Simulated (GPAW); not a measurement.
# Anisotropy of AlFe3

Aim: the anisotropy of AlFe3 from the Kohn–Sham states of one collinear run.

Program: GPAW 26.7.0. Level of theory: PBE; plane waves with GPAW's PAW setups, scalar-relativistic. Results are calculated unless marked as measured.

## Step 1: Starting point

The structure is cubic, space group Fm-3m (No. 225). The conventional cell has a = 5.774 Å, b = 5.774 Å, c = 5.774 Å, α = 90.00°, β = 90.00°, γ = 90.00°. Nearest to Al lie 8 Fe at 2.50 Å. Fe has 8 Fe at 2.50 Å nearest. Nearest to Fe lie 4 Al at 2.50 Å and 4 Fe at 2.50 Å. Farther neighbours are not listed.

As a file:

```
Al Fe
1.0
     0.00000    2.88714    2.88714
     2.88714    0.00000    2.88714
     2.88714    2.88714    0.00000
Al Fe
1 3
Direct
  0.00000 0.00000 0.00000
  0.50000 0.50000 0.50000
  0.25000 0.25000 0.25000
  0.75000 0.75000 0.75000
```

The cell comes from a database of computed structures and need not be the stable phase.

## Step 2: Self-consistent state

All later steps read the density of this run.

Input file order1.py:

```python
import json
import numpy as np
from ase import Atoms
from ase.parallel import paropen, parprint
from gpaw import GPAW

atoms = Atoms(['Al', 'Fe', 'Fe', 'Fe'],
    cell=[[0.0, 2.88714215, 2.88714215],
         [2.88714215, 0.0, 2.88714215],
         [2.88714215, 2.88714215, 0.0]],
    scaled_positions=[[0.0, 0.0, 0.0],
         [0.5, 0.5, 0.5],
         [0.25, 0.25, 0.25],
         [0.75, 0.75, 0.75]],
    pbc=True,
    magmoms=[0.0, 2.8, 2.8, 2.8])
atoms.calc = GPAW(mode={'name': 'pw', 'ecut': 550},
    xc='PBE',
    kpts={'size': (8, 8, 8), 'gamma': True},
    occupations={'name': 'fermi-dirac', 'width': 0.1},
    convergence={'density': 1e-05, 'energy': 1e-05},
    maxiter=200,
    symmetry={'tolerance': 1e-4},
    txt='order1.txt')
e = atoms.get_potential_energy(force_consistent=True)
res = {'free_energy': e, 'energy_sigma0': atoms.get_potential_energy(), 'fermi_energy': atoms.calc.get_fermi_level()}
res['moments'] = atoms.get_magnetic_moments().tolist()
res['total'] = atoms.get_magnetic_moment()
parprint('site moments (muB):', np.round(res['moments'], 3))
parprint(f"total moment: {res['total']:.3f} muB")
parprint(f'free energy: {e:.6f} eV')
atoms.calc.write('order1.gpw')
with paropen('results.json', 'w') as f:
    json.dump(res, f)
```

Command:

```bash
OMP_NUM_THREADS=1 mpirun -n 2 gpaw python order1.py > order1.log
```

What it wrote:

```text
site moments (muB): [-0.076  2.387  1.962  1.962]
total moment: 6.082 muB
free energy: -31.628451 eV

--- order1.txt ---
Input parameters:
  mode=PW(ecut=550),
  convergence={'density': 1e-05, 'energy': 1e-05},
  kpts=MonkhorstPack(size=(8, 8, 8), gamma=True),
  maxiter=200,
  occupations=Occupations(name='fermi-dirac', width=0.1),
  symmetry=Symmetry(tolerance=0.0001),
  xc=XC(name='PBE')

Diagonalizing LCAO Hamiltonian
Converting LCAO to pw mode

                    Fe

                Fe

           Fe

       Al

Atoms  # Å, Bohr magnetons
|   | symbol |        x |        y |        z |    initial magnetic moments |
|---|--------|----------|----------|----------|-----------------------------|
| 0 |     Al | 0.000000 | 0.000000 | 0.000000 | ( 0.0000,  0.0000,  0.0000) |
| 1 |     Fe | 2.887142 | 2.887142 | 2.887142 | ( 0.0000,  0.0000,  2.8000) |
| 2 |     Fe | 1.443571 | 1.443571 | 1.443571 | ( 0.0000,  0.0000,  2.8000) |
| 3 |     Fe | 4.330713 | 4.330713 | 4.330713 | ( 0.0000,  0.0000,  2.8000) |

Unit cell  # Å
| periodic |        x |        y |        z |  lengths |    angles |
|----------|----------|----------|----------|----------|-----------|
|      yes | 0.000000 | 2.887142 | 2.887142 | 4.083036 | 60.000000 |
|      yes | 2.887142 | 0.000000 | 2.887142 | 4.083036 | 60.000000 |
|      yes | 2.887142 | 2.887142 | 0.000000 | 4.083036 | 60.000000 |

Number of symmetries: 48

BZ-sampling:
  Number of BZ points: 512
  Number of IBZ points: 29

  Monkhorst-Pack size: [8, 8, 8]
  Monkhorst-Pack shift: [0.0625, 0.0625, 0.0625]

Plane wave coefficients: 1424
Cutoff: 550.0 eV

Spin-components: 2 (collinear spins)
Bands:           26
Projectors:      23
Spin-degeneracy: 1
Datatype:        complex128

Parallelization:
  kpt:    2
  domain: 1
  band:   1

Density:
  Valence electrons: 27.0
  Components: 2
  Grid points: [24 24 24]
  Charge: 0.0  # |e|

Potential:
  Grid points: [24 24 24]

[... setups left out ...]
Reference energy: -110461.787065  # eV

eigensolver:
  PPCG
  Converge bands: occupied
  niter=2

density mixing:
  MSR1-Mixer
  Pratt-step length: 0.05
  Maximum mixing coefficient: 0.75
  Old densities: 10
  SVD Regularization: 0.005
  Good broyden scale: 1.0
  Trust region scale: 1.0
  Backstep threshold: 4.0
  History deletion threshold: 6.0
  Fourier metric: weight=20.0, sigma=0.015

occupation numbers:
  Fermi-Dirac:
    width: 0.1000  # eV

poisson solver:
  ecut: 4400.0  # eV

xc functional:
  name: PBE with 2 nearest neighbor stencil

convergence criteria:
- Maximum integral of absolute [dens]ity change: 1e-05 electrons / valence electron
- Maximum [total energy] change in last 3 cyles: 1e-05 eV / valence electron
- Maximum integral of absolute [eigenst]ate change: 4e-08 eV^2 / valence electron
maximum number of iterations: 200

SCF iterations
|iter     |      energy | eigst |  dens |  magmom |
|---------|-------------|-------|-------|---------|
|iter:   1|       0s |  -31.148413 | +0.45 |       |  +8.4218|
|iter:   2|       4s |  -31.187174 | -1.76 | -0.99 |  +8.3396|
|iter:   3|       8s |  -32.077667 | -1.69 | -1.02 |  +7.3802|
|iter:   4|      12s |  -32.062550 | -1.21 | -0.83 |  +7.5061|
|iter:   5|      17s |  -31.558902 | -1.93 | -0.90 |  +6.5903|
|iter:   6|      21s |  -31.546546 | -2.98 | -1.55 |  +6.5235|
|iter:   7|      25s |  -31.563116 | -3.40 | -1.73 |  +6.2893|
|iter:   8|      29s |  -31.564820 | -3.76 | -1.92 |  +6.0715|
|iter:   9|      33s |  -31.565957 | -4.57 | -2.26 |  +6.0535|
|iter:  10|      37s |  -31.566550 | -4.49 | -2.50 |  +6.0716|
|iter:  11|      41s |  -31.566571 | -6.14 | -3.24 |  +6.0769|
|iter:  12|      45s |  -31.566577c| -6.37 | -3.54 |  +6.0820|
|iter:  13|      48s |  -31.566579c| -7.71c| -4.79 |  +6.0822|
|iter:  14|      50s |  -31.566581c| -7.92c| -5.03c|  +6.0823|

Converged in 14 steps
Energy contributions relative to reference atoms: (reference = -110461.787065)

Energy contributions:
  Kinetic:          30.674995
  Coulomb:         -24.067056
  Zero:              0.182824
  External:          0.000000
  Xc:              -38.295474
  Entropy:          -0.123740
  Spinorbit:         0.000000
  ----------------------------
  Free energy:     -31.628451
  Extrapolated:    -31.566581

dipole moment: (-9.866454, -9.866454, -9.866454)  # |e|*Ang

Total magnetic moment: (0.000000, 0.000000, 6.082272)

Local magnetic moments
|        x |        y |         z |
|----------|----------|-----------|
| 0.000000 | 0.000000 | -0.075584 |  # Al   0
| 0.000000 | 0.000000 |  2.387150 |  # Fe   1
| 0.000000 | 0.000000 |  1.962065 |  # Fe   2
| 0.000000 | 0.000000 |  1.962065 |  # Fe   3

Fermi level: 9.529
Eigenvalues  # (at kpt = [0.000, 0.000, 0.000])
| band index |      eig [eV] | occ [0-1] |      eig [eV] | occ [0-1] |
|------------|---------------|-----------|---------------|-----------|
|          0 |        -0.042 |     1.000 |        -0.033 |     1.000 |
|        ... |               |           |               |           |
|          5 |         5.917 |     1.000 |         7.118 |     1.000 |
|          6 |         6.767 |     1.000 |         8.308 |     1.000 |
|          7 |         6.767 |     1.000 |         8.308 |     1.000 |
|          8 |         6.767 |     1.000 |         8.308 |     1.000 |
|          9 |         8.376 |     1.000 |        10.425 |     0.000 |
|         10 |         8.376 |     1.000 |        10.425 |     0.000 |
|         11 |         8.579 |     1.000 |        10.425 |     0.000 |
|         12 |         8.579 |     1.000 |        11.098 |     0.000 |
|         13 |         8.579 |     1.000 |        11.098 |     0.000 |
|         14 |         8.895 |     0.998 |        11.199 |     0.000 |
|         15 |         8.895 |     0.998 |        11.199 |     0.000 |
|         16 |        15.037 |     0.000 |        15.762 |     0.000 |
|         17 |        15.037 |     0.000 |        15.762 |     0.000 |
|         18 |        15.037 |     0.000 |        15.762 |     0.000 |
|         19 |        15.312 |     0.000 |        15.823 |     0.000 |
|        ... |               |           |               |           |
|         25 |        18.126 |     0.000 |        18.644 |     0.000 |

No gap
No difference between direct/indirect transitions
```

The job ended after 61 s (2 MPI ranks of Arm Neoverse N1, shared host; peak memory 0.42 GiB; 2 min of CPU time).

Spin moment in the augmentation sphere by atom:

| atom | spin moment in the augmentation sphere (μB) |
| --- | --- |
| Al1 | -0.08 |
| Fe2 | 2.39 |
| Fe3 | 1.96 |
| Fe4 | 1.96 |

This step gave:

| Quantity | Value |
| --- | --- |
| magnetization | 6.082 μB |
| final state | ferromagnetic |

After 14 cycles the largest moment stands at 2.39 μB.

## Step 3: States for the response

The steps that follow sum over empty states, which the ground-state run does not converge; 29 states a spin are converged here at the frozen density and written with their wave functions.

It starts from the saved density of the lowest of the states tried.

Input file nscf.py:

```python
from gpaw import GPAW

calc = GPAW('order1.gpw').fixed_density(
    kpts={'size': (10, 10, 10), 'gamma': True},
    nbands=33,
    convergence={'bands': 29, 'eigenstates': 1e-9},
    eigensolver='ppcg',
    parallel={'domain': 1},
    txt='nscf.txt')
calc.write('nscf.gpw', mode='all')
```

Command:

```bash
OMP_NUM_THREADS=1 mpirun -n 2 gpaw python nscf.py > nscf.log
```

What it wrote:

```text
Input parameters:
  mode=PW(ecut=550),
  convergence={'bands': 29, 'eigenstates': 1e-09},
  eigensolver=PPCG(niter=2, min_niter=1, max_buffer_mem=209715200, blocksize=None, rr_modulo=5, include_cg=True, promote_inner_dtype=False, tolerances=None),
  gpts=array([24, 24, 24]),
  kpts=MonkhorstPack(size=(10, 10, 10), gamma=True),
  maxiter=200,
  nbands=33,
  occupations=Occupations(name='fermi-dirac', width=0.1),
  parallel={'domain': 1},
  symmetry=Symmetry(tolerance=0.0001),
  xc=XC(name='PBE')
```

Wall time 2.6 min (2 MPI ranks); peak memory 0.49 GiB.

## Step 4: Magnetocrystalline anisotropy

Spin–orbit coupling is added in the basis of the saved states for each direction of the moments. The change in the band energy is the anisotropy energy, with no new self-consistent run.

Input file anisotropy.py:

```python
import json
import numpy as np
from ase.parallel import paropen, parprint
from gpaw import GPAW
from gpaw.spinorbit import soc_eigenstates

calc = GPAW('nscf.gpw')
angles = [[0.0, 0.0], [54.7356, 45.0], [90.0, 45.0]]  # theta, phi in degrees
res = {'rows': []}
for scale in [1.0]:
    e0 = None
    for theta, phi in angles:
        soc = soc_eigenstates(calc, n2=29, scale=scale, theta=theta, phi=phi)
        e = soc.calculate_band_energy()
        e0 = e if e0 is None else e0
        orbital = soc.get_orbital_magnetic_moments()
        res['rows'].append([scale, theta, phi, 1000 * (e - e0), orbital.tolist()])
        parprint(f'scale {scale} theta {theta:6.1f} phi {phi:6.1f}  dE = {1000 * (e - e0):9.4f} meV  |L| =', np.round(np.linalg.norm(orbital, axis=1), 4))
with paropen('results.json', 'w') as f:
    json.dump(res, f)
```

Command:

```bash
OMP_NUM_THREADS=1 mpirun -n 2 gpaw python anisotropy.py > anisotropy.log
```

What it wrote:

```text
scale 1.0 theta    0.0 phi    0.0  dE =    0.0000 meV  |L| = [0.002  0.0564 0.0794 0.0794]
scale 1.0 theta   54.7 phi   45.0  dE =   -0.0018 meV  |L| = [0.002  0.0563 0.0794 0.0794]
scale 1.0 theta   90.0 phi   45.0  dE =   -0.0014 meV  |L| = [0.002  0.0563 0.0794 0.0794]
```

The job ended after 18 s (2 MPI ranks; peak memory 0.74 GiB; 36 s of CPU time).

Directions, in the order of the table (indices of the conventional cell): [001]; [111]; [110].

Theta from the Cartesian z axis, phi from x; spin up lies along the direction. Anisotropy, by row:

| spin-orbit scale | theta (degrees) | phi (degrees) | band energy less the first direction's (meV a cell) | orbital moment of atom 2 along the direction (μB) | sum of orbital moments along the direction (μB a cell) |
| --- | --- | --- | --- | --- | --- |
| 1 | 0 | 0 | 0 | 0.05635 | 0.2172 |
| 1 | 54.74 | 45 | -0.001791 | 0.05634 | 0.2172 |
| 1 | 90 | 45 | -0.00135 | 0.05634 | 0.2172 |

## Step 5: Results

| Quantity | Value |
| --- | --- |
| state | ferromagnetic |
| largest site moment | 2.39 μB |
| spread of the directions' energies | 0.00179 meV a cell |

In words: About the ferromagnetic state the directions differ by 0.00179 meV a cell. No opposed order was compared. So small a difference was not tested against the mesh, and no easy axis is named.

[Logs and program files are shortened in this print: banners, set-up blocks, solver, clock and traceback lines can be left out without a mark of their own.]

[Logs are printed without paths, hosts, clocks, repeated set-up lines and the standing remarks that a program may print on its own settings, such as how far it seeks lower states.]

[Hosts, paths, dates, database ids (printed as entryN), source tags and the programs' standing remarks are cut or masked in the printed files.]

[Where a cell is said to come from a database of computed structures, the database is the Materials Project.]
